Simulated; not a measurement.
# Charge state 0 of Mg_i (4-fold void) in MgF2 (P4_2/mnm), part 2 of 2

Aim: the structure, spin and electronic states of Mg_i (4-fold void) in MgF2 (P4_2/mnm) with charge 0. The model is a cell of 72 host atoms with 1 Mg put in.

Plane-wave PAW DFT, PBEsol; relaxation and single points of a defect supercell.

So far: The structure; Relaxation, PBEsol.

### Step 3. Levels and charges at this geometry

Level of this step: plane-wave PAW DFT, PBEsol; single point of a neutral defect supercell on the structure relaxed with PBEsol; PAW set soft_1.

The relaxed structure is kept and the sampling changed to a 2×2×2 shifted mesh. This run also reports how far each state near the gap is spread.

The sampling is now a 2×2×2 shifted mesh.

q0.point/input.yaml reads:

```yaml
crystal:
  checkpoint: "../q0.relax.run"
  host: checkpoint
basis:
  ecutwfc: 420
  xc_grid: 2
hamiltonian:
  xc: pbesol
  pseudopotentials: { kind: paw, paw: { folder: soft_1 }, xc_functional: pbe }
kpoints:
  mp_grid: { grid: [2, 2, 2], shift: [0.5, 0.5, 0.5] }
scf:
  occupations: { method: fermi_dirac, width: 0.01 }
  max_iter: 60
output:
  forces: true
  eigenvalues: true
  charged_corrections:
    epsilon: [2.03, 2.03, 2.06]
    static_epsilon: [5.73, 5.73, 4.84]
    defect_position: [0.0, 0.25, 0.25]
  eigenstates: { localisation: true }
  populations: true
  band_densities: [{ bands: [v1, v1] }, { bands: [c1, c1] }]
  write_density: true
  write_potential: true
  volumetric_format: npy
  elf: true
checkpoint:
  read: "../q0.relax.run"
  write: "../q0.point.run"
  compress: false
  write_wavefunctions: false
  write_every: 100000
```

Run with:

```sh
dft run input.yaml --threads 8 --pin off --max-ram 15073MiB --backend cpu --events-out ev --progress --plain --runs-dir out
```

Numbers of over 12 decimals in the logs are rounded to 6 here.

The log of the run:

```text
[...]
crystal.checkpoint: the structure is that of <dir>, a `relax` run, at its step 36: its result, under pbesol at a charge of 0 e; 73 atoms read, 0 with a starting moment; crystal.structure_sha256 for this input is
[...]
Crystal: 73 atoms, lattice volume = 791.292 Å³
Basis set: ecut = 420 eV, 15483 PW (Γ), exchange–correlation on 128×128×128 points (8 copies of the dense FFT grid, shifted against one another)
Bands: 366, of which v1, the nominal top of the filled ones, is band 293 counted from 1 (292 counted from 0)
Symmetry: 1 space group operations
[...]
k-points: 4 of 8 (time reversal used)
[...]
Stability of the state it starts from, as read at its close in the unpolarized treatment: not read negative (Ritz values of 1 − χ₀K, real part plus size of imaginary part, from 1.0 to 1.4, by its mixing steps under no symmetry)
[...]
iter 1 solved again at ethr=7.03e-8 eV; its pass at ethr=3.10e-3 eV (dr2=4.12e-4 eV) is discarded
[...]
SCF iter   4: F=-86337.856405 eV  HF=-86337.856405 eV  |F-HF|=5.69e-9  |Δ(HF+E_count)|=   1.41e-8  Δρ=2.15e-6  dr2=4.22e-8  ethr=1.71e-11  ⟨swp⟩=8.0  Hψ=10211  notcnv=0
SCF 1 converged in 4 iterations: F = -86337.856405 eV  dr2 = 4.22e-8
[...]
SCF converged after 4 iterations
Free energy (F): -86337.856405 eV
[...]
Internal energy: -86337.856405 eV  (E = F + TS)
E sigma→0 (E₀):  -86337.856405 eV
Fermi energy:    9.134849 eV
[...]
--- Forces (eV/Å), atoms counted from 1 ---
  atom   1  Mg     0.00207716     0.00042975    -0.00402274
  atom   2  Mg    -0.00426194     0.00150046    -0.00839823
  [... 2 atoms left out ...]
  atom   5  F     -0.00278941    -0.00125663     0.00189742
  atom   6  F     -0.00141340     0.00473410    -0.00134387
  [... 4 atoms left out ...]
  atom  11  F     -0.00004485     0.00466383     0.00046370
  [... 14 atoms left out ...]
  atom  26  Mg     0.00452336    -0.00384784    -0.00088829
  [... 10 atoms left out ...]
  atom  37  Mg    -0.00109789    -0.00600122    -0.00161841
  [... 2 atoms left out ...]
  atom  40  F      0.00517035     0.00690259    -0.00048467
  [... 4 atoms left out ...]
  atom  45  F     -0.00357193     0.00830707     0.00081071
  atom  46  F      0.00263023     0.00483954    -0.00087933
  [... 26 atoms left out ...]
  atom  73  Mg    -0.00407782    -0.00433626     0.00042692
  max |Σ_I F_I| component: 4.73e-5 eV/Å
--- Band table (eV) ---
[...]
[... further k-points left out ...]
--- Löwdin populations: 73 sites ---
  site symbol       q [e]
     0     Mg      8.5748
     1     Mg      8.3482
  [... 2 atoms left out ...]
     4      F      7.7800
     5      F      7.7797
  [... 4 atoms left out ...]
    10      F      7.7865
  [... 14 atoms left out ...]
    25     Mg      8.4574
  [... 10 atoms left out ...]
    36     Mg      8.3512
  [... 2 atoms left out ...]
    39      F      7.7846
  [... 4 atoms left out ...]
    44      F      7.7716
    45      F      7.7846
  [... 26 atoms left out ...]
    72     Mg      8.9527
  spilling = 0.004805 (of n_electrons = 586.000000)
--- Band densities, each state counted as filled ---
  window                                       electrons  max residual (eV)  cut levels
  bands: [v1, v1]                               2.000000            8.4e-10           0
  bands: [c1, c1]                               2.000000             3.0e-5           0
```

Wall time 48 s (8 threads of Arm Neoverse V1, shared host); peak memory 5.2 GiB.

Under PBEsol at a 2×2×2 shifted mesh the largest force component on this structure is 0.01 eV/Å.

From eigenstates.tsv, first k-point; energies on the run's zero. The participation number counts the atoms that a state is spread over, of 73; bands count from 0.

| spin | band | energy (eV) | occupation | participation | largest share on | share |
| --- | --- | --- | --- | --- | --- | --- |
| both | 287 | 2.204 | 2.00 | 18.4 | F11 | 0.14 |
| both | 288 | 2.230 | 2.00 | 11.3 | F11 | 0.19 |
| both | 289 | 2.294 | 2.00 | 22.7 | F11 | 0.08 |
| both | 290 | 2.442 | 2.00 | 13.3 | F35 | 0.15 |
| both | 291 | 2.819 | 2.00 | 3.0 | F11 | 0.53 |
| both | 292 | 8.161 | 2.00 | 8.5 | Mg73 | 0.26 |
| both | 293 | 10.128 | 0.00 | 67.2 | Mg73 | 0.03 |
| both | 294 | 10.855 | 0.00 | 48.3 | F45 | 0.05 |
| both | 295 | 10.934 | 0.00 | 41.0 | Mg73 | 0.06 |
| both | 296 | 11.525 | 0.00 | 49.9 | F40 | 0.05 |
| both | 297 | 11.793 | 0.00 | 38.4 | Mg73 | 0.09 |

Under PBEsol at the first k-point of a 2×2×2 shifted mesh, the highest filled state is spread over 9 of 73 atoms, and the lowest empty one, 1.97 eV above it, is spread over 67 of 73 atoms.

Löwdin populations of the atoms near the centre, and their excess over far atoms of the same element, which can also hold differences between inequivalent host sites (the log counts sites from 0):

| atom | distance from the centre (Å) | electrons | excess |
| --- | --- | --- | --- |
| Mg73 | 1.03 | 8.953 | 0.606 |
| F45 | 1.82 | 7.772 | -0.005 |
| F40 | 1.85 | 7.785 | 0.008 |
| F6 | 2.24 | 7.780 | 0.003 |
| Mg26 | 2.40 | 8.457 | 0.111 |
| Mg1 | 2.47 | 8.575 | 0.228 |
| Mg37 | 2.56 | 8.351 | 0.005 |
| F11 | 2.60 | 7.787 | 0.010 |

Smooth density of the highest filled band in the bc plane at fractional x = 0.000, through the centre, with atoms of Mg within 0.45 Å of it.

Ten steps, logarithmic in the rise over the least value, from '_' (0.000 Å⁻³) to '@' (0.065 Å⁻³), each cell a mean:
```
..__..........................______________________
____............____________________________________
____________________________________________________
____________________________________________________
____________________________________________________
__________....______________________________________
____....................__..________________________
..__......................::..______________________
____......::::::::::::::..__......__________________
........::--------::::::::::......________________..
......::--==++++==--::..::::::..__________________..
......::==**##****==::__..::..____________________..
::::::==**##%%%%##**==::::....________..________..::
::----++**%%@@@@%%%%**==--::....____............::::
----==++##%%@@@@@@%%##++==--....................::--
------++@@%%%%@@@@@@%%**::++==::..........::::::----
------++%%%%%%@@@@@@%%**--==--..............::::----
----==++**%%@@@@@@%%##++--::....................::--
::::--==**%%%%%%%%##++==::::..________....____....::
::....--++########++--........__________________....
......::==++****++==::__..::....__________________..
......::--========--::::::::::....________________..
__......::::----::::::::::........__________________
..__..........................____________________..
```
Columns run along b (9.3 Å), rows up along c (9.2 Å). Atoms in or near the plane, at fractional coordinates: Mg at (0.00, 0.00), Mg at (0.86, 0.33), Mg at (0.00, 0.67), Mg at (0.51, 0.00), Mg at (0.49, 0.33), Mg at (0.51, 0.67), Mg at (0.18, 0.33).

Smooth density of the lowest empty band in the bc plane at fractional x = 0.000, through the centre, with atoms of Mg within 0.45 Å of it.

Values in units of 1e-3 Å⁻³, 13 rows by 16 columns, each cell a mean:
```
1.9 2.0 2.1 1.9 1.9 1.8 2.0 1.8 2.2 2.9 3.9 3.4 2.9 2.5 2.6 1.9
2.0 1.3 1.2 1.8 1.9 1.2 0.7 1.4 2.3 1.9 1.9 2.6 2.8 2.0 1.3 1.8
2.0 1.2 1.1 1.7 1.9 1.1 0.6 1.3 2.2 1.8 1.7 2.6 2.8 2.0 1.2 1.7
1.8 2.0 2.0 1.9 1.9 1.7 1.9 1.7 2.1 2.9 3.8 3.3 2.9 2.5 2.6 1.9
2.5 1.9 2.2 1.8 1.7 1.8 2.2 1.8 2.6 3.0 4.3 3.4 2.4 1.8 2.1 1.8
2.3 1.7 1.3 1.5 1.7 1.7 1.7 1.5 1.6 2.1 2.5 2.8 1.9 0.6 0.9 2.4
2.2 0.9 1.0 2.1 2.5 1.9 1.5 1.6 1.7 1.1 1.4 3.3 3.6 1.7 1.6 2.8
3.0 1.5 1.4 2.8 4.3 3.5 2.3 1.9 2.3 3.2 4.0 6.2 7.4 4.4 3.7 4.2
3.6 1.9 3.5 4.9 4.7 4.8 2.8 2.1 2.6 4.5 6.2 7.9 7.6 2.7 2.9 4.5
3.0 1.6 1.4 2.8 4.4 3.6 2.3 1.9 2.3 3.4 4.2 6.4 7.5 4.2 3.6 4.2
2.2 0.9 1.0 2.2 2.6 2.0 1.5 1.6 1.7 1.1 1.5 3.5 3.8 2.0 1.8 2.9
2.4 1.6 1.2 1.5 1.7 1.7 1.7 1.5 1.6 2.0 2.3 2.7 1.8 0.5 0.8 2.4
2.4 1.9 2.1 1.8 1.7 1.8 2.2 1.8 2.4 3.0 4.3 3.4 2.3 1.7 2.0 1.7
```
Columns run along b (9.3 Å), rows up along c (9.2 Å). Atoms in or near the plane, at fractional coordinates: Mg at (0.00, 0.00), Mg at (0.86, 0.33), Mg at (0.00, 0.67), Mg at (0.51, 0.00), Mg at (0.49, 0.33), Mg at (0.51, 0.67), Mg at (0.18, 0.33).

Electrostatic potential energy in the bc plane at fractional x = 0.000, through the centre, with atoms of Mg within 0.45 Å of it. With pseudopotentials it is smooth inside the atoms' cores, unlike the true potential.

Ten even steps from '0' (-73 eV) to '9' (11 eV), each cell a mean:
```
02799999999720169999999961
57899999999875689999999986
89999999999998999999999999
99999999999999999999999999
99999999999999999999999999
78999999999987899999999998
25899999999842479999999974
01799999999710068999999860
02799999999730269999999961
57899999999876789999999986
89999999999999999999999999
99999999999999999999999999
99999999999999999999999999
99988899999888899999988899
99863379999733689999864589
99730048998400289999720279
99840158998510489999731379
99976689999866799999876789
99999999999998999999999999
99999999999999999999999999
99999999999999999999999999
88999999999988899999999998
25899999999853489999999974
01799999999710068999999860
```
Columns run along b (9.3 Å; values clipped at the 3rd and 97th percentile), rows up along c (9.2 Å). Atoms in or near the plane, at fractional coordinates: Mg at (0.00, 0.00), Mg at (0.86, 0.33), Mg at (0.00, 0.67), Mg at (0.51, 0.00), Mg at (0.49, 0.33), Mg at (0.51, 0.67), Mg at (0.18, 0.33).

From the caveats of place-levels on the PBEsol run of this state at a 2×2×2 shifted mesh, each cut to its opening words:

- charge 0: its displacements don't fall off away from the defect: farther atoms stand 0.065 Å off the host's places

### Step 4. What came out

```yaml
charge: 0
total_moment: none, the run has no spin polarisation
energy_gained_in_the_first_finished_relaxation_of_this_state_as_set_up: 3.37 eV, from the start as set up
largest_displacement_from_the_places_given_at_the_start: 1.36 Å
neighbours_of_mg73: F 1.89, F 1.99, F 1.99, F 2.16, Mg 2.85, Mg 2.85 Å
highest_filled_state_at_the_first_k_point: spread over 9 of 73 atoms
lowest_empty_state_at_the_first_k_point: 1.97 eV above it, spread over 67 of 73 atoms
```

At charge 0 the cell relaxes by 3.37 eV from its start (a figure that depends in part on that start) in its first finished relaxation; after the last one (PBEsol) atoms stand up to 1.36 Å from the places given at the start; at the first k-point the highest filled state is spread over 9 of 73 atoms and the lowest empty one lies 1.97 eV above it. place-levels (PBEsol) holds charge 0 at 0 μB, and puts (+1/0) at 6.33 eV and (0/−1) at 6.94 eV (with band filling) above the valence top, with a gap of 6.89 eV. The energy fell by 3.368 eV from the randomly displaced start; against the sites as typed, Mg8 ends farthest off, by 1.36 Å, once the mean shift is taken out. Mg73 ends 1.03 Å from where it was put, so the defect's name tells the start alone. Keep in mind: PBEsol makes the gap too small and tends to spread out bound carriers.

[Logs are printed without paths, hosts, clocks, repeated set-up lines and the standing remarks that a program may print on its own settings, such as how far it seeks lower states.]

[Hosts, paths, dates, database ids (printed as entryN), source tags and the programs' standing remarks are cut or masked in the printed files.]

[A defect's name tells the site on which it was built; relaxed atoms can leave that site.]

[For some hosts the program warned that the k-mesh of the response run may be too coarse for force constants and the static dielectric constant; such warnings are not shown here.]
